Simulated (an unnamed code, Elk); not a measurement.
# Optical response of a layer of HfSeS (model structure)

Aim: how much light one layer of HfSeS (model structure) absorbs, and at which energies. The structure is a model built here, which may or may not match a known phase. The cell is first relaxed with the unnamed code.

Program: Elk 11.2.3 (patched build). Level of theory: DFT, PBE, all-electron APW+lo, Dirac cores, scalar-relativistic bands, independent-particle optical response without local fields. Results are calculated unless marked as measured.

### Step 1. Starting point

The cell holds 3 atoms: 1 Hf, 1 Se and 1 S. Cell: a = 3.750 Å, b = 6.495 Å, c = 29.795 Å, α = 90.0°, β = 90.0°, γ = 150.0°. All Zr replaced by Hf in a single layer of ZrSeS. Vacuum lies along c. The height across the vacuum is the one that the program set for its solve, not the one typed.

### Step 2. Relaxation

Spectra hang on bond lengths, so the cell is first brought to its minimum.

This step: DFT, PBE, plane-wave PAW, default files, scalar-relativistic, relaxation (unnamed code).

The input, input.yaml:

```yaml
crystal:
  lattice:
    - [3.7500238291, 2.9e-09, 0.0]
    - [-5.6250357461, 3.2476158965, 0.0]
    - [0.0, 0.0, 18.99728789]
  atoms:
    - { symbol: Hf, position: [0.0, 0.0, 0.49384164] }
    - { symbol: Se, position: [0.0, 0.6666666667, 0.57888726] }
    - { symbol: S, position: [0.0, 0.3333333333, 0.42111274] }
  periodic: [true, true, false]
kpoints:
  mp_grid: { grid: [12, 12, 1] }
scf:
  occupations: { method: fermi_dirac, width: 0.05 }
hamiltonian:
  xc: pbe
output:
  forces: true
  stress: true
relax:
  f_tol: 0.02
  max_steps: 50
  cell: {}
```

Run with:

```sh
> dft run input.yaml --threads 4 --pin off --max-ram 8192MiB --backend cpu --events-out ev --progress --plain --runs-dir out
```

Numbers of over 12 decimals in the logs are rounded to 6 here.

The program printed:

```text
Warning: crystal.periodic: the lattice vector that does not repeat stood 0.000° off the slab's normal, 18.997 Å along it as the deck builds it. The run solves the slab on a vector along the normal, 29.795 Å long, with every atom where it was (on the deck's vector they left 16.00 Å outside them, and the widest stretch free of ions among them is 1.62 Å). A fractional position that the run reports is one of the run's ce [...]
crystal.periodic: the lattice vector that does not repeat stood 0.000° off the slab's normal, 18.997 Å along it as the deck builds it. The run solves the slab on a vector along the normal, 29.795 Å long, with every atom where it was (on the deck's vector they left 16.00 Å outside them, and the widest stretch free of ions among them is 1.62 Å). A fractional position that the run reports is one of the run's cell, which [...]
Engine: dft, aarch64-unknown-linux-gnu
Pseudopotentials: kind: paw
Pseudopotential: Hf, paw, valence charge 26, recommended cutoff 420 eV (normal), Hf.paw
Pseudopotential: Se, paw, valence charge 16, recommended cutoff 420 eV (normal), Se.paw
Pseudopotential: S, paw, valence charge 6, recommended cutoff 420 eV (normal), S.paw
Functional definition: PBE
  parameter kappa = 0.804
  parameter beta = 0.066725
  exchange = pbe_x(kappa = kappa, mu = beta*pi^2/3)
  correlation = pbe_c(beta = beta)
Crystal: 3 atoms, lattice volume = 362.857 Å³
Basis set: ecut = 420 eV, 7143 PW (Γ), exchange–correlation on 54×90×400 points (8 copies of the dense FFT grid, shifted against one another)
Bands: 29, of which v1, the nominal top of the filled ones, is band 24 counted from 1 (23 counted from 0)
Symmetry: 6 space group operations
Space group: P3m1 (ITA 156), of the structure as read, at distance tolerance 7.1e-5 Å
k-points: 19 of 144 (time reversal used)
Non-local potential: Hf, projectors of the file, l = 0: 3, l = 1: 2, l = 2: 2, l = 3: 3
Non-local potential: Se, projectors of the file, l = 0: 2, l = 1: 2, l = 2: 3, l = 3: 1
Non-local potential: S, projectors of the file, l = 0: 2, l = 1: 2, l = 2: 2
PAW form: soft (Blöchl's): semilocal exchange-correlation on the pseudo side does not see the compensation charge
PAW one-centre angular grid: Hf, 590 points (default); XC on 64 Gauss nodes
PAW one-centre angular grid: Se, 590 points (default); XC on 64 Gauss nodes
PAW one-centre angular grid: S, 110 points (default); XC on 64 Gauss nodes
Initial density: superposition of atomic densities (neutral atoms: chi_scale 0, normalization atom), corrected by the library's trained network
Initial wavefunctions: pseudopotential atomic-orbital guess
Functional: x = pbe(κ = 0.804, μ = 0.219515), c = pbe(β = 0.066725)
SCF iter   1: F=—  HF=-22096.862423 eV  |F-HF|=—  |Δ(HF+E_count)|=         —  Δρ=9.83e-4  dr2=2.31e-2  ethr=1.77e-3  ⟨swp⟩=12.1  Hψ=3375  notcnv=0
preconditioner: auto → Resta (q_TF=auto, 1.947 Å⁻¹)  ε∞=1.8  [insulator: Δε(μ)=0.964 eV  Ē_g=11.959 eV  σ=0.050 eV  W_gap=1.00  n_scr=36 (ndim 8)  ℏωp=10.7 eV  f_vac=0.782  D(μ)=0.00/eV (n_scr^D=0)  ε∞_Penn≈1.8  vacuum switching on, ρ_ref=1.0e-2 e/Å³]
SCF iter   2: F=—  HF=-22096.867875 eV  |F-HF|=—  |Δ(HF+E_count)|=   5.45e-3  Δρ=1.25e-3  dr2=5.21e-2  ethr=4.81e-5  ⟨swp⟩=3.9  Hψ=1473  notcnv=0  defer=6
SCF iter   3: F=—  HF=-22096.862182 eV  |F-HF|=—  |Δ(HF+E_count)|=   5.69e-3  Δρ=2.95e-4  dr2=3.91e-4  ethr=4.81e-5  ⟨swp⟩=2.6  Hψ=756  notcnv=0  defer=6
SCF iter   4: F=—  HF=-22096.862689 eV  |F-HF|=—  |Δ(HF+E_count)|=   5.07e-4  Δρ=1.51e-4  dr2=1.34e-4  ethr=8.14e-7  ⟨swp⟩=3.4  Hψ=1267  notcnv=0  defer=6
SCF iter   5: F=—  HF=-22096.862771 eV  |F-HF|=—  |Δ(HF+E_count)|=   8.16e-5  Δρ=4.55e-5  dr2=9.70e-6  ethr=2.78e-7  ⟨swp⟩=2.7  Hψ=944  notcnv=0  defer=6
SCF iter   6: F=—  HF=-22096.862686 eV  |F-HF|=—  |Δ(HF+E_count)|=   8.54e-5  Δρ=1.54e-5  dr2=1.00e-6  ethr=2.02e-8  ⟨swp⟩=3.3  Hψ=1215  notcnv=0  defer=6
SCF iter   7: F=-22096.862686 eV  HF=-22096.862686 eV  |F-HF|=1.50e-7  |Δ(HF+E_count)|=   4.15e-7  Δρ=5.57e-6  dr2=9.32e-8  ethr=2.08e-10  ⟨swp⟩=5.4  Hψ=3143  notcnv=0
SCF 1 converged in 7 iterations: F = -22096.862686 eV  dr2 = 9.32e-8
  greatest PAW one-centre occupation: 1.000 electrons in one spin orbital (limit 2), on the Se atom at site 1 (counted from 0), in its partial waves of l = 2
relax step   1: F+E_penalty+E_count = -22096.86268608 eV  Δ(F+E_penalty+E_count) = +0.000e0 eV  max|allowed force component| = 9.253e-2 eV/Å  Δτ_max = 0.0000 Å  P = -1.044 N/m  Ω = 362.857 Å³  fix = [c, alpha, beta]  reactions: c -0.000 N/m  (7 SCF iters, dr2 threshold 1.00e-7 eV, accepted)
Crystal: 3 atoms, lattice volume = 355.738 Å³
Basis set: ecut = 420 eV, 6987 PW (Γ), exchange–correlation on 54×90×400 points (8 copies of the dense FFT grid, shifted against one another)
Initial density: handed on by an earlier stage of this run
Initial wavefunctions: those handed on with the density
iter 1 solved again at ethr=8.86e-6 eV; its pass at ethr=3.10e-3 eV (dr2=4.25e-3 eV) is discarded
SCF iter   1: F=—  HF=-22096.871134 eV  |F-HF|=—  |Δ(HF+E_count)|=         —  Δρ=5.31e-4  dr2=4.31e-3  ethr=8.86e-6  ⟨swp⟩=3.2  Hψ=3784  notcnv=0
preconditioner: auto → Resta (q_TF=auto, 1.954 Å⁻¹)  ε∞=1.8  [insulator: Δε(μ)=0.848 eV  Ē_g=12.000 eV  σ=0.050 eV  W_gap=1.00  n_scr=18 (ndim 8)  ℏωp=10.8 eV  f_vac=0.781  D(μ)=0.00/eV (n_scr^D=0)  ε∞_Penn≈1.8  vacuum switching on, ρ_ref=1.0e-2 e/Å³]
SCF iter   2: F=—  HF=-22096.870501 eV  |F-HF|=—  |Δ(HF+E_count)|=   6.33e-4  Δρ=3.60e-4  dr2=1.65e-3  ethr=8.86e-6  ⟨swp⟩=2.2  Hψ=779  notcnv=0
SCF iter   3: F=—  HF=-22096.870270 eV  |F-HF|=—  |Δ(HF+E_count)|=   2.31e-4  Δρ=1.50e-4  dr2=3.03e-4  ethr=3.44e-6  ⟨swp⟩=2.2  Hψ=697  notcnv=0
SCF iter   4: F=—  HF=-22096.870256 eV  |F-HF|=—  |Δ(HF+E_count)|=   1.39e-5  Δρ=9.76e-5  dr2=1.47e-4  ethr=6.31e-7  ⟨swp⟩=2.9  Hψ=786  notcnv=0
SCF iter   5: F=—  HF=-22096.870137 eV  |F-HF|=—  |Δ(HF+E_count)|=   1.19e-4  Δρ=4.43e-5  dr2=1.82e-5  ethr=3.07e-7  ⟨swp⟩=2.0  Hψ=623  notcnv=0
SCF iter   6: F=—  HF=-22096.870138 eV  |F-HF|=—  |Δ(HF+E_count)|=   1.45e-6  Δρ=1.29e-5  dr2=4.49e-7  ethr=3.79e-8  ⟨swp⟩=3.0  Hψ=989  notcnv=0
SCF iter   7: F=-22096.870138 eV  HF=-22096.870138 eV  |F-HF|=2.80e-8  |Δ(HF+E_count)|=   2.45e-7  Δρ=4.65e-6  dr2=4.32e-8  ethr=6.25e-10  ⟨swp⟩=6.7  Hψ=2643  notcnv=0
SCF 2 converged in 7 iterations: F = -22096.870138 eV  dr2 = 4.32e-8
relax step   2: F+E_penalty+E_count = -22096.87013843 eV  Δ(F+E_penalty+E_count) = -7.452e-3 eV  max|allowed force component| = 6.693e-2 eV/Å  Δτ_max = 0.0046 Å  P = +0.081 N/m  Ω = 355.738 Å³  energy of the carried Pulay correction = +2.029e-4 eV  fix = [c, alpha, beta]  reactions: c +0.000 N/m  (7 SCF iters, dr2 threshold 3.00e-7 eV, accepted)
Crystal: 3 atoms, lattice volume = 354.507 Å³
iter 1 solved again at ethr=1.65e-6 eV; its pass at ethr=3.10e-3 eV (dr2=7.92e-4 eV) is discarded
SCF iter   1: F=—  HF=-22096.870188 eV  |F-HF|=—  |Δ(HF+E_count)|=         —  Δρ=3.07e-4  dr2=7.65e-4  ethr=1.65e-6  ⟨swp⟩=3.1  Hψ=3468  notcnv=0
preconditioner: auto → Resta (q_TF=auto, 1.955 Å⁻¹)  ε∞=1.8  [insulator: Δε(μ)=0.810 eV  Ē_g=11.988 eV  σ=0.050 eV  W_gap=1.00  n_scr=18 (ndim 8)  ℏωp=10.8 eV  f_vac=0.780  D(μ)=0.00/eV (n_scr^D=0)  ε∞_Penn≈1.8  vacuum switching on, ρ_ref=1.0e-2 e/Å³]
SCF iter   2: F=—  HF=-22096.870093 eV  |F-HF|=—  |Δ(HF+E_count)|=   9.52e-5  Δρ=1.77e-4  dr2=3.45e-4  ethr=1.59e-6  ⟨swp⟩=3.0  Hψ=795  notcnv=0
SCF iter   3: F=—  HF=-22096.870046 eV  |F-HF|=—  |Δ(HF+E_count)|=   4.69e-5  Δρ=1.00e-4  dr2=1.08e-4  ethr=7.19e-7  ⟨swp⟩=2.9  Hψ=914  notcnv=0
SCF iter   4: F=—  HF=-22096.869921 eV  |F-HF|=—  |Δ(HF+E_count)|=   1.25e-4  Δρ=6.30e-5  dr2=4.18e-5  ethr=2.26e-7  ⟨swp⟩=2.4  Hψ=643  notcnv=0
SCF iter   5: F=—  HF=-22096.869917 eV  |F-HF|=—  |Δ(HF+E_count)|=   4.25e-6  Δρ=2.36e-5  dr2=3.82e-6  ethr=8.72e-8  ⟨swp⟩=2.8  Hψ=844  notcnv=0
SCF iter   6: F=-22096.869917 eV  HF=-22096.869917 eV  |F-HF|=3.32e-9  |Δ(HF+E_count)|=   1.97e-7  Δρ=4.85e-6  dr2=8.76e-8  ethr=5.83e-10  ⟨swp⟩=5.4  Hψ=3226  notcnv=0
SCF 3 converged in 6 iterations: F = -22096.869917 eV  dr2 = 8.76e-8
relax step   3: F+E_penalty+E_count = -22096.86991703 eV  Δ(F+E_penalty+E_count) = +2.214e-4 eV  max|allowed force component| = 8.683e-2 eV/Å  Δτ_max = 0.0152 Å  P = -0.040 N/m  Ω = 354.507 Å³  energy of the carried Pulay correction = +2.384e-4 eV  fix = [c, alpha, beta]  (6 SCF iters, dr2 threshold 2.80e-7 eV, rejected (line search))
[...]
relax step   4: F+E_penalty+E_count = -22096.87046497 eV  Δ(F+E_penalty+E_count) = -3.265e-4 eV  max|allowed force component| = 3.204e-4 eV/Å  Δτ_max = 0.0063 Å  P = -0.002 N/m  Ω = 355.406 Å³  energy of the carried Pulay correction = +2.124e-4 eV  fix = [c, alpha, beta]  reactions: c -0.000 N/m  (10 SCF iters, accepted)
Basis set: ecut = 420 eV, 6987 PW (Γ), exchange–correlation on 50×90×400 points (8 copies of the dense FFT grid, shifted against one another)
Initial wavefunctions: pseudopotential atomic-orbital guess (no wavefunctions were taken with the density)
iter 1 solved again at ethr=2.22e-7 eV; its pass at ethr=3.10e-3 eV (dr2=1.07e-4 eV) is discarded
SCF iter   1: F=—  HF=-22096.870347 eV  |F-HF|=—  |Δ(HF+E_count)|=         —  Δρ=8.73e-6  dr2=4.89e-8  ethr=2.22e-7  ⟨swp⟩=5.9  Hψ=5823  notcnv=0
eigensolver tolerance schedule: the retry pair's looser diagonalisation over-reported the residual by 2178.18 of it (diagonalisation noise at 0.18 of the residual, at the tolerance the schedule requests for it); recorded, not acted on — ethr = c·dr2/N_el stays at c = 1.0e-1
preconditioner: auto → Resta (q_TF=auto, 1.954 Å⁻¹)  ε∞=1.8  [insulator: Δε(μ)=0.838 eV  Ē_g=11.993 eV  σ=0.050 eV  W_gap=1.00  n_scr=18 (ndim 8)  ℏωp=10.8 eV  f_vac=0.781  D(μ)=0.00/eV (n_scr^D=0)  ε∞_Penn≈1.8  vacuum switching on, ρ_ref=1.0e-2 e/Å³]
SCF iter   2: F=—  HF=-22096.870256 eV  |F-HF|=—  |Δ(HF+E_count)|=   9.16e-5  Δρ=5.45e-6  dr2=4.49e-8  ethr=1.02e-10  ⟨swp⟩=5.1  Hψ=1931  notcnv=0
SCF iter   3: F=—  HF=-22096.870256 eV  |F-HF|=—  |Δ(HF+E_count)|=  9.46e-10  Δρ=2.68e-6  dr2=6.88e-9  ethr=9.36e-11  ⟨swp⟩=2.2  Hψ=1018  notcnv=0
SCF iter   4: F=—  HF=-22096.870256 eV  |F-HF|=—  |Δ(HF+E_count)|=   9.35e-9  Δρ=1.18e-6  dr2=1.35e-8  ethr=1.43e-11  ⟨swp⟩=3.1  Hψ=1127  notcnv=0
SCF iter   5: F=—  HF=-22096.870256 eV  |F-HF|=—  |Δ(HF+E_count)|=  8.91e-10  Δρ=4.54e-7  dr2=6.08e-10  ethr=1.43e-11  ⟨swp⟩=2.7  Hψ=672  notcnv=0
SCF iter   6: F=—  HF=-22096.870256 eV  |F-HF|=—  |Δ(HF+E_count)|=  1.53e-10  Δρ=2.19e-7  dr2=5.96e-11  ethr=1.27e-12  ⟨swp⟩=3.3  Hψ=1139  notcnv=0
SCF iter   7: F=-22096.870256 eV  HF=-22096.870256 eV  |F-HF|=1.27e-10  |Δ(HF+E_count)|=  1.82e-10  Δρ=8.13e-8  dr2=7.30e-12  ethr=1.00e-12  ⟨swp⟩=9.1  Hψ=3283  notcnv=0
SCF 5 converged in 7 iterations: F = -22096.870256 eV  dr2 = 7.30e-12
relax step   5: F+E_penalty+E_count = -22096.87025583 eV  Δ(F+E_penalty+E_count) = +2.091e-4 eV  max|allowed force component| = 2.474e-4 eV/Å  Δτ_max = 0.0000 Å  P = -0.003 N/m  Ω = 355.406 Å³  fix = [c, alpha, beta]  reactions: c -0.000 N/m  stress off target by 2.62e-3 N/m on what of the cell is left free  SCF on the basis re-selected at this cell (its energy is not comparable with the rows above)  (7 SCF iters)
basis re-selected at this cell: Δ(F+E_penalty+E_count) = +2.091e-4 eV, ΔP = -0.000 N/m vs the last step (what re-selecting the basis moved, of the pressure what is left beyond the Pulay correction that the steps carried, after the strain that the cell walked since its last selection, with what the two solves' SCF thresholds leave and, on support functions, any second-order correction that the steps lacked; it is no measure of the basis error at this ecutwfc). The dense FFT grid was sized anew with the basis: this SCF ran on 25×45×200 points, the steps before it on 27×45×200, so part of this shift can come from that change (see relax.cell in the input reference). [rest of the remark cut]
SCF converged after 7 iterations
Free energy (F): -22096.870256 eV
Harris-Foulkes:  -22096.870256 eV  (|F-HF|=1.27e-10)
Internal energy: -22096.870245 eV  (E = F + TS)
E sigma→0 (E₀):  -22096.870250 eV
Entropy (-TS):   -0.000011 eV (-0.004 meV/atom)
Fermi energy:    -5.408603 eV
--- Per-component energies (eV) ---
  E_band       = -1307.709958
  E_kinetic    = 645.007689
  E_local      = -116455.929540  (includes V_loc(G=0)·N_el)
  E_nonlocal   = -1811.824334
  E_hartree    = 57562.761923
  E_xc         = -500.749688
  E_vxc        = -450.914268  (∫ρ·V_xc dr)
  E_paw        = -9437.683766  (= ΣΔE_a)
  E_vpaw       = 1640.427520  (= ΣTr[D̂ρ^β])
  E_aug_tail   = -0.000588  (compensation charges beyond the density's cutoff)
  E_ewald      = 47901.548059
  E_smearing   = -0.000011  (= −TS)
  E_closure    = -0.000000  (closes the sum)
  Σ components = -22096.870256   (vs F -22096.870256, Δ=0.00e0)
--- Forces (eV/Å), atoms counted from 1 ---
  atom   1  Hf     0.00000000     0.00000000     0.00024693
  atom   2  Se    -0.00000000    -0.00000000    -0.00003458
  atom   3  S      0.00000000     0.00000000    -0.00021386
  max |Σ_I F_I| component: 1.50e-6 eV/Å
--- 2D stress c σ (N/m, compression-positive) ---
       -0.002618      -0.000000      -0.000000
       -0.000000      -0.002618       0.000000
       -0.000000       0.000000      -0.000000
  P = ½ c Tr σ = -0.0026 N/m
--- Relaxed structure (4 steps of the walk, 3 accepted, 1 SCFs on fresh bases) ---
  F+E_penalty+E_count = -22096.87025583 eV   max|allowed force component| = 2.474e-4 eV/Å   (the final SCF, on the basis selected at the relaxed cell)
  cell:  # Å, volume = 355.4063 Å³
    - [3.711322, 2.834944955252902e-9, 0]
    - [-5.566983, 3.214099, 0]
    - [0, 0, 29.794576]
  atoms:
    - { symbol: Hf, position: [0, 0, 0.314845] }
    - { symbol: Se, position: [-1.1102230246251565e-16, 0.666667, 0.369470] }
    - { symbol: S, position: [0, 0.333333, 0.268172] }
```

Wall time 20 s (4 threads of Arm Neoverse V2, shared host); peak memory 0.76 GiB.

With the open boundary the program solves in a cell lengthened to 29.8 Å along the normal; volumes below are of that cell.

Step by step:

```
step  energy less that of the first step (eV)  largest force component (eV/Å)  volume (Å³)
   1                                   0.0000                          0.0925       362.86
   2                                  -0.0075                          0.0669       355.74
   3                                  -0.0072                          0.0868       354.51
   4                                  -0.0078                          0.0003       355.41
  5*                                  -0.0076                          0.0002       355.41
```

Relaxation steps marked * repeat the geometry before them on a plane-wave basis chosen anew for their cell, so energy and pressure can jump there. Relaxation step 3 was tried and not accepted.

The run keeps the 6 symmetry operations that it works with, so distortions that break them were not tested.

```
cell as run  before  after  change
      a (Å)   3.750  3.711  -1.0 %
      b (Å)   6.495  6.428  -1.0 %
```

The atoms that moved most (Å, along periodic axes as changes of fractional coordinates times the final cell, across vacuum about the mean position):

```
atom     dx     dy      dz  length
 Se2  0.000  0.000   0.011   0.011
  S3  0.000  0.000  -0.010   0.010
```

Final coordinates:

```cif
data_structure
_symmetry_space_group_name_H-M 'P 1'
_symmetry_Int_Tables_number 1
_cell_length_a 3.7113
_cell_length_b 6.4282
_cell_length_c 29.7946
_cell_angle_alpha 90.000
_cell_angle_beta 90.000
_cell_angle_gamma 150.000
_cell_volume 355.41
loop_
_atom_site_label
_atom_site_type_symbol
_atom_site_fract_x
_atom_site_fract_y
_atom_site_fract_z
_atom_site_occupancy
Hf1 Hf 0.00000 0.00000 0.31484 1
Se2 Se 0.00000 0.66667 0.36947 1
S3 S 0.00000 0.33333 0.26817 1
```

The relaxation ends with a largest force component of 2.5e-4 eV/Å.

[end of part 1 of 3]

[Machine, clock and banner lines and Python warnings are left out of the logs.]

[Logs are printed without paths, hosts, clocks, repeated set-up lines and the standing remarks that a program may print on its own settings, such as how far it seeks lower states.]

[Hosts, paths, dates, database ids (printed as entryN), source tags and the programs' standing remarks are cut or masked in the printed files.]
